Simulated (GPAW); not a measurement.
# Near-edge structure at the F K edge of KAgF3 (Cmmm), part 3 of 3

What does one-electron theory with a core hole give for the F K edge of KAgF3 (Cmmm)?

GPAW 26.7.0; X-ray absorption from dipole matrix elements to empty bands, plane-wave PAW LDA.

So far. Step 7 (Spectrum with XCH, F atom 4): Main maxima below 24 eV (height): 0.3 eV (0.21), 6.3 eV (2.31), 11.5 eV (1.00) and 17.6 eV (1.56).  Step 7 (Spectrum with XCH, F atom 4): The total-energy difference is 686.31 eV. With the free-atom term of -9.89 eV for this edge, the photon energy is 676.42 eV.

## Step 8: Reference energy of the cell

Level of this step: plane-wave PAW DFT, LDA, self-consistent field (GPAW).

The cell and mesh change for the next run, so it gets a reference energy of its own.

Input file scf.py:

```python
import numpy as np
from ase import Atoms
from ase.parallel import parprint, paropen
from gpaw import GPAW, PW, FermiDirac, Mixer, MixerDif, setup_paths
from gpaw.test import gen
setup_paths.insert(0, '.')
gen('F', name='nch1s', xcname='LDA', corehole=(1, 0, 0), write_xml=True)
from gpaw.mpi import world
world.barrier()

atoms = Atoms('AgKF3',
    cell=[[0, 0, 4.15],
     [3.093, -3.135, 0],
     [3.093, 3.135, 0]],
    scaled_positions=[[0, 0.5, 0.5],
     [0.5, 0, 0],
     [0.5, 0.5, 0.5],
     [0, 0, 0.5],
     [0, 0.5, 0]],
    pbc=True)
atoms.calc = calc = GPAW(legacy_gpaw=True, mode=PW(500), xc='LDA', setups={2: 'nch1s'},
    kpts={'size': (4, 4, 4), 'gamma': True}, occupations=FermiDirac(0.1),
    charge=0, mixer=Mixer(0.1, 5, 50), maxiter=150,
    convergence={'density': 0.0001}, txt='scf.txt')
energy = atoms.get_potential_energy() + calc.get_reference_energy()
ef = calc.get_fermi_level()
out = dict(energy=energy, fermi=ef, forces=atoms.get_forces().tolist())
parprint(f'all-electron energy {energy:.4f} eV, Fermi level {ef:.4f} eV')
ev = np.array([[calc.get_eigenvalues(k, s) for k in range(len(calc.get_ibz_k_points()))] for s in range(calc.get_number_of_spins())])
out['homo'], out['lumo'], out['counts'] = ev[ev < ef].max(), ev[ev > ef].min(), sorted(set((ev < ef).sum((0, 2)).tolist()))
out['filled'] = (ev[:, 0] < ef).sum(1).tolist()
import json
with paropen('out.json', 'w') as f:
    json.dump(out, f)
```

Started as:

```bash
> OMP_NUM_THREADS=1 mpirun -n 4 gpaw python scf.py
```

Numbers of over 12 decimals in the logs are rounded to 6 here.

What it wrote:

```text
Input parameters:
  convergence: {density: 0.0001}
  kpts: {gamma: True,
         size: (4, 4, 4)}
  maxiter: 150
  mixer: {backend: pulay,
          beta: 0.1,
          method: separate,
          nmaxold: 5,
          weight: 50}
  mode: {ecut: 500.0,
         name: pw}
  occupations: {fixmagmom: False,
                name: fermi-dirac,
                width: 0.1}
  setups: {2: nch1s}

Initialize ...

[...]
2s(2) :    -1.089490     1.062936
*s    :    -0.089490
2p(5) :    -0.415007     0.777410
*p    :     0.584993
*d    :     0.000000
--------------------------------

Diagonalizing with gridspacing h=0.050

state   all-electron     PAW
-------------------------------
2s:      -1.089490    -1.091166
2p:      -0.415007    -0.417133
*d:                    0.051257
*f:                    0.077758
-------------------------------
all-electron energy -168923.0455 eV, Fermi level 1.8362 eV
[key lines of the parts left out:]
Converged after 16 iterations.
Dipole moment: (0.000000, -0.000000, -0.000000) |e|*Ang
Free energy:    -20.986845
Fermi level: 1.83624
```

It took 17 s on 4 MPI ranks of Arm Neoverse N1, shared host; peak memory 0.2 GiB; 67 s of CPU time.

## Step 9: Spectrum with XCH, F atom 3

A smaller cell brings the holes closer; here they are 4.2 Å apart.

Changed against the first core-hole run: supercell atoms from 20 to 5; the field's mesh follows (3×3×3 to 4×4×4).

Input file xas.py:

```python
import numpy as np
from ase import Atoms
from ase.parallel import parprint, paropen
from gpaw import GPAW, PW, FermiDirac, Mixer, MixerDif, setup_paths
from gpaw.test import gen
setup_paths.insert(0, '.')
gen('F', name='fch1s', xcname='LDA', corehole=(1, 0, 1), write_xml=True)
from gpaw.mpi import world
world.barrier()

atoms = Atoms('AgKF3',
    cell=[[0, 0, 4.15],
     [3.093, -3.135, 0],
     [3.093, 3.135, 0]],
    scaled_positions=[[0, 0.5, 0.5],
     [0.5, 0, 0],
     [0.5, 0.5, 0.5],
     [0, 0, 0.5],
     [0, 0.5, 0]],
    pbc=True)
atoms.calc = calc = GPAW(legacy_gpaw=True, mode=PW(500), xc='LDA', setups={2: 'fch1s'},
    kpts={'size': (4, 4, 4), 'gamma': True}, occupations=FermiDirac(0.1),
    charge=-1, mixer=Mixer(0.1, 5, 50), maxiter=150,
    convergence={'density': 0.0001}, txt='scf.txt')
energy = atoms.get_potential_energy() + calc.get_reference_energy()
ef = calc.get_fermi_level()
out = dict(energy=energy, fermi=ef, forces=atoms.get_forces().tolist())
parprint(f'all-electron energy {energy:.4f} eV, Fermi level {ef:.4f} eV')
ev = np.array([[calc.get_eigenvalues(k, s) for k in range(len(calc.get_ibz_k_points()))] for s in range(calc.get_number_of_spins())])
out['homo'], out['lumo'], out['counts'] = ev[ev < ef].max(), ev[ev > ef].min(), sorted(set((ev < ef).sum((0, 2)).tolist()))
out['filled'] = (ev[:, 0] < ef).sum(1).tolist()

from ase.units import Ha
from gpaw.xas import dipole_matrix_elements
nb = int(calc.get_number_of_electrons() / 2) + 51
top, nb = nb, nb + 8 + nb // 12
nscf = calc.fixed_density(kpts={'size': (5, 5, 5), 'gamma': True}, nbands=nb,
    convergence={'bands': top, 'eigenstates': 1e-5}, maxiter=60, txt='nscf.txt')
cell = atoms.cell.array
ops = [cell.T @ U.T @ np.linalg.inv(cell.T) for U in nscf.wfs.kd.symmetry.op_scc]
E = np.arange(-6, 34, 0.1)
fwhm = np.interp(E, [4, 25], [0.9, 3.5])
Y, X, zero, highest = 0, 0, 1e9, 1e9
for spin in range(nscf.get_number_of_spins()):
    wfs = nscf.wfs
    A = dipole_matrix_elements(wfs.setups[2])
    eps = np.zeros((wfs.kd.nibzkpts, nb))
    d = np.zeros((3, A.shape[1], wfs.kd.nibzkpts, nb), complex)
    for kpt in wfs.kpt_u:
        if kpt.s == spin and 2 in kpt.P_ani:
            eps[kpt.k] = kpt.eps_n * Ha
            d[:, :, kpt.k] = (kpt.weight * wfs.nspins / 2) ** 0.5 * np.inner(A, kpt.P_ani[2])
    world.sum(eps)
    world.sum(d)
    T = np.einsum('amkn,bmkn->abkn', d, d.conj()).real
    T = sum(np.einsum('ai,ijkn,bj->abkn', R, T, R) for R in ops) / len(ops)
    empty = eps > ef
    zero, highest = min(zero, eps[empty].min()), min(highest, eps[:, top - 1].min())
    lines = [(eps, T, empty)] if spin == 0 else lines + [(eps, T, empty)]
for eps, T, empty in lines:
    f = np.einsum('aakn->akn', T).reshape(3, -1)
    x = eps.ravel() - zero
    w = np.interp(x, E, fwhm) / 2.35482
    g = np.exp(-0.5 * ((E[:, None] - x) / w) ** 2) / (w * (2 * np.pi) ** 0.5)
    Y = Y + (f * empty.ravel()) @ g.T
    X = X + (f * ~empty.ravel()) @ g.T
out.update(E=E.round(2).tolist(), xas=Y.tolist(), xes=X.tolist(), zero=zero, valid=highest - zero, nk=len(eps), nb=nb)
for i in range(0, len(E), 10):
    parprint(f'{E[i]:7.2f}', *(f'{v:10.3e}' for v in Y[:, i]))
import json
with paropen('out.json', 'w') as f:
    json.dump(out, f)
```

Started as:

```bash
> OMP_NUM_THREADS=1 mpirun -n 4 gpaw python xas.py
```

What it wrote:

```text
Input parameters:
  charge: -1
  convergence: {density: 0.0001}
  kpts: {gamma: True,
         size: (4, 4, 4)}
  maxiter: 150
  mixer: {backend: pulay,
          beta: 0.1,
          method: separate,
          nmaxold: 5,
          weight: 50}
  mode: {ecut: 500.0,
         name: pw}
  occupations: {fixmagmom: False,
                name: fermi-dirac,
                width: 0.1}
  setups: {2: fch1s}

Initialize ...

[...]
*p    :    -0.212468
*d    :     0.000000
--------------------------------

Diagonalizing with gridspacing h=0.050

state   all-electron     PAW
-------------------------------
2s:      -1.877741    -1.879888
2p:      -1.212468    -1.215269
*d:                   -0.058611
*f:                   -0.013370
-------------------------------
all-electron energy -168236.1732 eV, Fermi level 4.5399 eV
[...]
32.00  3.296e-05  3.246e-05  4.723e-05
  33.00  3.205e-05  3.182e-05  4.049e-05
[key lines of the parts left out:]
Converged after 16 iterations.
Dipole moment: (0.000000, -0.000000, -0.000000) |e|*Ang
Free energy:    -37.419539
Fermi level: 4.53989
```

Elapsed: 43 s, on 4 MPI ranks; peak memory 0.26 GiB.

These settings depart from the first run's and aren't meant as converged.

The scaled spectrum changes by 50 % r.m.s. A shift of -2.0 eV leaves 23 %. The highest intensity below 16 eV goes from 6.4 eV (2.22) to 5.4 eV (1.95).

```csv
E (eV),first run,this run
-2.0,0.00,0.00
-0.5,0.14,0.01
1.0,0.12,0.16
2.5,0.03,0.53
4.0,0.58,1.83
5.5,1.85,1.93
7.0,2.05,1.32
8.5,1.58,1.47
10.0,0.96,0.87
11.5,0.95,0.45
13.0,0.67,0.80
14.5,0.51,1.42
16.0,1.18,1.18
17.5,1.48,0.68
19.0,0.97,0.60
20.5,0.66,0.94
22.0,0.74,1.32
23.5,1.10,1.37
25.0,1.35,1.23
26.5,1.36,1.26
28.0,1.40,1.40
29.5,1.59,1.51
31.0,1.65,1.47
```

## Step 10: With and without the hole

Both curves are counted from their own zero, so only the shift of weight within the empty states shows.

```csv
E (eV),no hole,XCH
-2.0,0.00,0.00
-1.0,0.00,0.01
0.0,1.29,0.54
1.0,0.45,0.12
2.0,0.00,0.01
3.0,0.09,0.09
4.0,0.23,0.58
5.0,0.84,1.56
6.0,1.14,2.10
7.0,1.55,2.05
8.0,2.01,1.89
9.0,2.10,1.24
10.0,1.41,0.96
11.0,1.24,0.94
12.0,1.25,0.91
13.0,1.05,0.67
14.0,0.69,0.49
15.0,0.50,0.65
16.0,0.61,1.18
17.0,0.94,1.53
18.0,1.22,1.33
19.0,1.18,0.97
20.0,0.89,0.73
21.0,0.61,0.64
22.0,0.51,0.74
23.0,0.56,0.97
24.0,0.71,1.21
25.0,0.87,1.35
26.0,0.99,1.37
27.0,1.04,1.36
28.0,1.05,1.40
29.0,1.07,1.52
30.0,1.12,1.64
31.0,1.18,1.65
32.0,1.26,1.54
```

With each curve scaled to its own mean, the area from −2 to 6 eV with the hole is 3.9 against 3.5, and the centre of weight from −1 to 20 eV moves by +0.3 eV (first and strongest maxima below 20 eV: 0.3 eV (1.92), 8.6 eV (2.23) and 18.4 eV (1.25) without the hole, 0.2 eV (0.62), 6.4 eV (2.22) and 17.1 eV (1.53) with it); the shape changes all the same, by 44 % r.m.s.

## Step 11: Site by site

```csv
atom,surroundings,onset shift (eV),energy of the highest intensity below 16 eV
3,"2 Ag at 2.08 Å (linear, site symmetry mmm)",+0.00,6.4
4,"2 Ag at 2.20 Å (linear, site symmetry 2/m)",-0.57,6.3
```

On one energy scale, from the first site's zero:

```csv
E (eV),atom 3,atom 4
-2.0,0.00,0.00
-1.0,0.01,0.05
0.0,0.54,0.16
1.0,0.12,0.00
2.0,0.01,0.04
3.0,0.09,0.26
4.0,0.58,1.22
5.0,1.56,1.90
6.0,2.10,2.25
7.0,2.05,2.13
8.0,1.89,1.57
9.0,1.24,0.98
10.0,0.96,0.93
11.0,0.94,0.99
12.0,0.91,0.80
13.0,0.67,0.51
14.0,0.49,0.41
15.0,0.65,0.69
16.0,1.18,1.26
17.0,1.53,1.56
18.0,1.33,1.35
19.0,0.97,0.99
20.0,0.73,0.76
21.0,0.64,0.76
22.0,0.74,0.93
23.0,0.97,1.13
24.0,1.21,1.27
25.0,1.35,1.34
26.0,1.37,1.42
27.0,1.36,1.54
28.0,1.40,1.71
29.0,1.52,1.84
30.0,1.64,1.82
31.0,1.65,1.62
32.0,1.54,1.32
```

## Step 12: What came out

```json
{
 "absorber and edge": "F K, atom 3 of the ground-state input (counted from 1)",
 "surroundings": "2 Ag at 2.08 Å (linear, site symmetry mmm)",
 "highest intensity below 16 eV": "6.4 eV above the zero, height 2.22",
 "photon energy of the zero, with the added terms": "677.0 eV (raw 686.9 eV; LDA puts this hole about 5 eV below PBE, itself good to a few eV)"
}
```

In words: The F K edge of atom 3, with 2 Ag at 2.08 Å (linear, site symmetry mmm), has its highest intensity of the first 16 eV at 6.4 eV above the zero, near 683 eV in photon energy (LDA puts this hole about 5 eV below PBE, itself good to a few eV), 2.2 times the mean level of the first 20 eV (Gaussian full width 0.9 eV up to 4 eV, rising linearly to 3.5 eV at 25 eV). The F K spectra of the 2 sites differ in shape by up to 11 % r.m.s. after the best shift, and their zeros spread over 0.57 eV. With each curve scaled to its own mean, the area from −2 to 6 eV with the hole is 3.9 against 3.5, and the centre of weight from −1 to 20 eV moves by +0.3 eV (first and strongest maxima below 20 eV: 0.3 eV (1.92), 8.6 eV (2.23) and 18.4 eV (1.25) without the hole, 0.2 eV (0.62), 6.4 eV (2.22) and 17.1 eV (1.53) with it); the shape changes all the same, by 44 % r.m.s. A cell with holes 4.2 Å apart changes the curve by 50 % r.m.s. (23 % after the best shift). At the F K edge of atom 3 polarisation matters most near 4.9 eV, where the curves differ by 2.5 on this scale. 1 further run of this session is left out of this account as redundant. The primitive cell holds an odd number of electrons, so a spin-paired run has to come out metallic; that is right for a metal, but some such compounds are magnetic or distorted insulators. The mesh is coarse (0.26 Å⁻¹ between points), so small maxima may be mesh ripples. The structure is a published determination, not relaxed.

[Banner, clock and machine lines of the logs are left out without a mark of their own.]

[Logs are printed without paths, hosts, clocks, repeated set-up lines and the standing remarks that a program may print on its own settings, such as how far it seeks lower states.]

[Hosts, paths, dates, database ids (printed as entryN), source tags and the programs' standing remarks are cut or masked in the printed files.]

[Lists of maxima count a maximum above −3 eV only where it reaches 4 % of the highest in the window and stands out from its surroundings by 2 % of it (1.5 % where it reaches 55 %); shoulders and weaker maxima are passed over, and of the rest the first, up to two pre-edge ones and the few strongest are named.]
